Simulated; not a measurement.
# KMnF3: which magnetic order is lowest

Does KMnF3 prefer parallel or opposed moments?

Program: an electronic-structure code. Level of theory: PBEsol with U = 4 eV on Mn d; plane-wave spin-polarised DFT, collinear, default PAW files, self-consistent single point. Results are calculated unless marked as measured.

This is a report of a sequence of runs, with most program output left out.

### 1. Starting point

The structure is cubic, space group Pm-3m (No. 221). Conventional cell: a = 4.189 Å, b = 4.189 Å, c = 4.189 Å, α = 90.00°, β = 90.00°, γ = 90.00°. K has 12 F at 2.96 Å nearest. Mn has 6 F at 2.09 Å nearest. Nearest to F lie 2 Mn at 2.09 Å and 4 K at 2.96 Å. Farther neighbours and most contacts between anions are not listed.

### 2. Start 1: ferro +

A self-consistent run from these starting moments shows which magnetic state they lead to.

All moments start parallel, the simplest order.

The input, input.yaml:

```yaml
crystal:
  lattice:
    - [4.1893, 0.0, 0.0]
    - [0.0, 4.1893, 0.0]
    - [0.0, 0.0, 4.1893]
  atoms:
    - { symbol: K, position: [0.5, 0.5, 0.5] }
    - { symbol: Mn, position: [0.0, 0.0, 0.0], spin: 4.5 }
    - { symbol: F, position: [0.5, 0.0, 0.0] }
    - { symbol: F, position: [0.0, 0.5, 0.0] }
    - { symbol: F, position: [0.0, 0.0, 0.5] }
magnetization:
  spin_polarized: true
kpoints:
  mp_grid: { grid: [8, 8, 8] }
hamiltonian:
  xc: pbesol
  hubbard: { sites: [{ species: Mn, l: d, u_eff: 4.0 }] }
scf:
  occupations: { method: fermi_dirac, width: 0.1 }
checkpoint:
  write: ground.run
  compress: false
  write_wavefunctions: false
  write_every: 100000
```

Started as:

```bash
$ dft run input.yaml --threads 4 --pin off --max-ram 15360MiB --backend cpu --events-out ev --progress --plain --runs-dir out
```

The job ended after 4.6 s (4 threads of Arm Neoverse V1, shared host; peak memory 0.47 GiB).

Site moment by atom:

| atom | site moment (μB) |
| --- | --- |
| K1 | 0.00 |
| Mn2 | 4.21 |
| F3 | 0.05 |
| F4 | 0.05 |
| F5 | 0.05 |

The run ends ferromagnetic, with moments up to 4.21 μB.

### 3. Order 2, typed as antiferro q=(1/2,1/2,1/2) +−

Wavevectors q are in fractions of the reciprocal vectors of the first cell as typed.

Opposed moments come next; the k mesh has the same density, so that energies compare.

The shells start from the occupation matrices of the lowest run so far, in the hope that the orders share one orbital state.

The cell is doubled to 10 atoms to hold this order.

The input, input.yaml:

```yaml
crystal:
  lattice:
    - [8.3786, 0.0, 0.0]
    - [4.1893, 4.1893, 0.0]
    - [4.1893, 0.0, 4.1893]
  atoms:
    - { symbol: K, position: [0.75, 0.5, 0.5] }
    - { symbol: K, position: [0.25, 0.5, 0.5] }
    - { symbol: Mn, position: [0.0, 0.0, 0.0], spin: 4.5 }
    - { symbol: Mn, position: [0.5, 0.0, 0.0], spin: -4.5 }
    - { symbol: F, position: [0.25, 0.0, 0.0] }
    - { symbol: F, position: [0.75, 0.0, 0.0] }
    - { symbol: F, position: [0.75, 0.5, 0.0] }
    - { symbol: F, position: [0.25, 0.5, 0.0] }
    - { symbol: F, position: [0.75, 0.0, 0.5] }
    - { symbol: F, position: [0.25, 0.0, 0.5] }
magnetization:
  spin_polarized: true
kpoints:
  mp_grid: { grid: [4, 8, 8] }
hamiltonian:
  xc: pbesol
  hubbard:
    occupation_matrices:
      a1_more:
        matrix:
          - [0.9948, 0.0, 0.0, 0.0, 0.0]
          - [0.0, 0.998, 0.0, 0.0, 0.0]
          - [0.0, 0.0, 0.998, 0.0, 0.0]
          - [0.0, 0.0, 0.0, 0.9948, 0.0]
          - [0.0, 0.0, 0.0, 0.0, 0.998]
      a1_less:
        matrix:
          - [0.0715, 0.0, 0.0, 0.0, 0.0]
          - [0.0, 0.0263, 0.0, 0.0, 0.0]
          - [0.0, 0.0, 0.0263, 0.0, 0.0]
          - [0.0, 0.0, 0.0, 0.0715, 0.0]
          - [0.0, 0.0, 0.0, 0.0, 0.0263]
    sites:
      - { site: 2, l: d, u_eff: 4.0, starting_ns: [{ spin: up, occupation_matrix: a1_more }, { spin: down, occupation_matrix: a1_less }] }
      - { site: 3, l: d, u_eff: 4.0, starting_ns: [{ spin: up, occupation_matrix: a1_less }, { spin: down, occupation_matrix: a1_more }] }
scf:
  occupations: { method: fermi_dirac, width: 0.1 }
  lower_state_search: "off"
checkpoint:
  write: ground.run
  compress: false
  write_wavefunctions: false
  write_every: 100000
```

It took 5.1 s on 4 threads; peak memory 0.76 GiB; 19 s of CPU time.

Site moment by atom:

| atom | site moment (μB) |
| --- | --- |
| K1 | 0.00 |
| K2 | 0.00 |
| Mn3 | 4.18 |
| Mn4 | -4.18 |
| F5 | 0.00 |
| F6 | 0.00 |
| F7 | 0.00 |
| F8 | 0.00 |
| F9 | 0.00 |
| F10 | 0.00 |

The run ends antiferromagnetic, with moments up to 4.18 μB, 5.80 meV an atom below the first run in free energy.

### 4. Start 3: antiferro q=(0,0,1/2) +−

The density is converged from the given moments; the state reached depends on that start.

To compare like with like, the orbital state of the lowest run so far is carried over.

The cell is doubled to 10 atoms to hold this order.

This run holds the same structure in another cell (a 8.379 → 4.189 Å, b 5.925 → 4.189 Å, c 5.925 → 8.379 Å, α 60.0 → 90.0°, β 45.0 → 90.0°, γ 45.0 → 90.0°).

The input, input.yaml:

```yaml
crystal:
  lattice:
    - [4.1893, 0.0, 0.0]
    - [0.0, 4.1893, 0.0]
    - [0.0, 0.0, 8.3786]
  atoms:
    - { symbol: K, position: [0.5, 0.5, 0.25] }
    - { symbol: K, position: [0.5, 0.5, 0.75] }
    - { symbol: Mn, position: [0.0, 0.0, 0.0], spin: 4.5 }
    - { symbol: Mn, position: [0.0, 0.0, 0.5], spin: -4.5 }
    - { symbol: F, position: [0.5, 0.0, 0.0] }
    - { symbol: F, position: [0.5, 0.0, 0.5] }
    - { symbol: F, position: [0.0, 0.5, 0.0] }
    - { symbol: F, position: [0.0, 0.5, 0.5] }
    - { symbol: F, position: [0.0, 0.0, 0.25] }
    - { symbol: F, position: [0.0, 0.0, 0.75] }
magnetization:
  spin_polarized: true
kpoints:
  mp_grid: { grid: [8, 8, 4] }
hamiltonian:
  xc: pbesol
  hubbard:
    occupation_matrices:
      a1_more:
        matrix:
          - [0.9938, 0.0, 0.0, 0.0, 0.0]
          - [0.0, 0.998, 0.0, 0.0, 0.0]
          - [0.0, 0.0, 0.998, 0.0, 0.0]
          - [0.0, 0.0, 0.0, 0.9938, 0.0]
          - [0.0, 0.0, 0.0, 0.0, 0.998]
      a1_less:
        matrix:
          - [0.0777, 0.0, 0.0, 0.0, 0.0]
          - [0.0, 0.0271, 0.0, 0.0, 0.0]
          - [0.0, 0.0, 0.0271, 0.0, 0.0]
          - [0.0, 0.0, 0.0, 0.0777, 0.0]
          - [0.0, 0.0, 0.0, 0.0, 0.0271]
    sites:
      - { site: 2, l: d, u_eff: 4.0, starting_ns: [{ spin: up, occupation_matrix: a1_more }, { spin: down, occupation_matrix: a1_less }] }
      - { site: 3, l: d, u_eff: 4.0, starting_ns: [{ spin: up, occupation_matrix: a1_less }, { spin: down, occupation_matrix: a1_more }] }
scf:
  occupations: { method: fermi_dirac, width: 0.1 }
  lower_state_search: "off"
checkpoint:
  write: ground.run
  compress: false
  write_wavefunctions: false
  write_every: 100000
```

Elapsed: 12 s, on 4 threads; peak memory 0.95 GiB.

Site moment by atom:

| atom | site moment (μB) |
| --- | --- |
| K1 | 0.00 |
| K2 | 0.00 |
| Mn3 | 4.20 |
| Mn4 | -4.20 |
| F5 | 0.05 |
| F6 | -0.05 |
| F7 | 0.05 |
| F8 | -0.05 |
| F9 | 0.00 |
| F10 | 0.00 |

The run ends antiferromagnetic, with moments up to 4.20 μB, 2.10 meV an atom below the first run in free energy.

### 5. Run 4 (antiferro q=(0,1/2,1/2) +−)

The shells start from the occupation matrices of the lowest run so far, in the hope that the orders share one orbital state.

The cell is doubled to 10 atoms to hold this order.

This run holds the same structure in another cell (b 4.189 → 8.379 Å, c 8.379 → 5.925 Å, α 90.0 → 45.0°).

input.yaml, the sections that differ from step 4:

```yaml
crystal:
  lattice:
    - [4.1893, 0.0, 0.0]
    - [0.0, 8.3786, 0.0]
    - [0.0, 4.1893, 4.1893]
  atoms:
    - { symbol: K, position: [0.5, 0.0, 0.5] }
    - { symbol: K, position: [0.5, 0.5, 0.5] }
    - { symbol: Mn, position: [0.0, 0.0, 0.0], spin: 4.5 }
    - { symbol: Mn, position: [0.0, 0.5, 0.0], spin: -4.5 }
    - { symbol: F, position: [0.5, 0.0, 0.0] }
    - { symbol: F, position: [0.5, 0.5, 0.0] }
    - { symbol: F, position: [0.0, 0.25, 0.0] }
    - { symbol: F, position: [0.0, 0.75, 0.0] }
    - { symbol: F, position: [0.0, 0.75, 0.5] }
    - { symbol: F, position: [0.0, 0.25, 0.5] }
kpoints:
  mp_grid: { grid: [8, 4, 8] }
# magnetization, hamiltonian, scf, checkpoint: as in step 4
```

Run time: 11 s. Hardware: 4 threads; peak memory 0.97 GiB; 42 s of CPU time.

The run ends antiferromagnetic, with moments up to 4.19 μB, 4.05 meV an atom below the first run in free energy.

### 6. Order 5, typed as ferro +

An open shell under U can end in several orbital states, so this order is run again from the occupation matrices of the lowest run so far.

The input, input.yaml:

```yaml
crystal:
  lattice:
    - [4.1893, 0.0, 0.0]
    - [0.0, 4.1893, 0.0]
    - [0.0, 0.0, 4.1893]
  atoms:
    - { symbol: K, position: [0.5, 0.5, 0.5] }
    - { symbol: Mn, position: [0.0, 0.0, 0.0], spin: 4.5 }
    - { symbol: F, position: [0.5, 0.0, 0.0] }
    - { symbol: F, position: [0.0, 0.5, 0.0] }
    - { symbol: F, position: [0.0, 0.0, 0.5] }
magnetization:
  spin_polarized: true
kpoints:
  mp_grid: { grid: [8, 8, 8] }
hamiltonian:
  xc: pbesol
  hubbard:
    occupation_matrices:
      a1_more:
        matrix:
          - [0.9938, 0.0, 0.0, 0.0, 0.0]
          - [0.0, 0.998, 0.0, 0.0, 0.0]
          - [0.0, 0.0, 0.998, 0.0, 0.0]
          - [0.0, 0.0, 0.0, 0.9938, 0.0]
          - [0.0, 0.0, 0.0, 0.0, 0.998]
      a1_less:
        matrix:
          - [0.0777, 0.0, 0.0, 0.0, 0.0]
          - [0.0, 0.0271, 0.0, 0.0, 0.0]
          - [0.0, 0.0, 0.0271, 0.0, 0.0]
          - [0.0, 0.0, 0.0, 0.0777, 0.0]
          - [0.0, 0.0, 0.0, 0.0, 0.0271]
    sites:
      - { site: 1, l: d, u_eff: 4.0, starting_ns: [{ spin: up, occupation_matrix: a1_more }, { spin: down, occupation_matrix: a1_less }] }
scf:
  occupations: { method: fermi_dirac, width: 0.1 }
  lower_state_search: "off"
checkpoint:
  write: ground.run
  compress: false
  write_wavefunctions: false
  write_every: 100000
```

The job ended after 4.6 s (4 threads; peak memory 0.46 GiB; 15 s of CPU time).

The run ends ferromagnetic, with moments up to 4.21 μB.

It ends on the same state as the earlier run of this order.

### 7. Ranking

Lowest of the starts tried; no proof of the ground state. Ranking, by row:

| typed order | final state | order kept | energy over the lowest (meV an atom) | energy (meV a magnetic atom) | largest moment (μB) | net moment (μB a cell) | atoms |
| --- | --- | --- | --- | --- | --- | --- | --- |
| antiferro q=(1/2,1/2,1/2) +- | antiferromagnetic | yes | 0 | 0 | 4.184 | 0 | 10 |
| antiferro q=(0,1/2,1/2) +- | antiferromagnetic | yes | 1.749 | 8.744 | 4.191 | 0 | 10 |
| antiferro q=(0,0,1/2) +- | antiferromagnetic | yes | 3.7 | 18.5 | 4.198 | 0 | 10 |
| ferro + | ferromagnetic | yes | 5.799 | 29 | 4.206 | 5 | 5 |

### 8. Check by the couplings

Couplings from a run on the lowest state (constrained moments), the nearest shells, then any above a tenth of the largest J:

| pair | distance (Å) | mean J (meV) | range within the shell (meV) |
| --- | --- | --- | --- |
| Mn–Mn | 4.19 | -2.56 | 0 |
| Mn–Mn | 5.92 | -0.0279 | 0 |
| Mn–Mn | 7.26 | -0.00156 | 0 |
| Mn–Mn | 8.38 | 0.00726 | 0 |
| Mn–Mn | 9.37 | 9.0e-5 | 0 |

With E = −Σ J e·e over ordered pairs, summed pair by pair out to 10.26 Å, the orders cost (meV a magnetic atom):

| typed order | self-consistent | from the couplings |
| --- | --- | --- |
| antiferro q=(1/2,1/2,1/2) +- | 0.0 | 0.0 |
| antiferro q=(0,1/2,1/2) +- | 8.7 | 9.8 |
| antiferro q=(0,0,1/2) +- | 18.5 | 20.0 |
| ferro + | 29.0 | 30.7 |

### 9. Results

- lowest state found: antiferromagnetic (typed antiferro q=(1/2,1/2,1/2) +−)
- largest site moment in that state: 4.18 μB
- net moment a cell in that state: 0 μB
- next state: antiferromagnetic, 8.74 meV a magnetic atom higher

In words: Of the runs that finished, the antiferromagnetic state from the start «antiferro q=(1/2,1/2,1/2) +−» lies lowest, with moments up to 4.18 μB, 8.7 meV a magnetic atom below the next, another antiferromagnetic state. The moments on Mn change by no more than 1 % between the orders, so they keep their size. The couplings rank the orders as the self-consistent runs do; the largest miss is 1.73 meV, on an order at 29.0 meV.

**Limits.** Only 4 distinct collinear end states were compared; further patterns, canted and longer-period orders are not in the ranking. The cell is a database entry; whether it is the phase that this substance takes at low temperature was not checked, so the results belong to this structure alone. The program's own search for lower states was off in the run that this rests on.

[Logs and program files are shortened in this print: banners, set-up blocks, solver, clock and traceback lines can be left out without a mark of their own.]

[Logs are printed without paths, hosts, clocks, repeated set-up lines and the standing remarks that a program may print on its own settings, such as how far it seeks lower states.]

[Hosts, paths, dates, database ids (printed as entryN), source tags and the programs' standing remarks are cut or masked in the printed files.]

[Where a cell is said to come from a database of computed structures, the database is the Materials Project.]
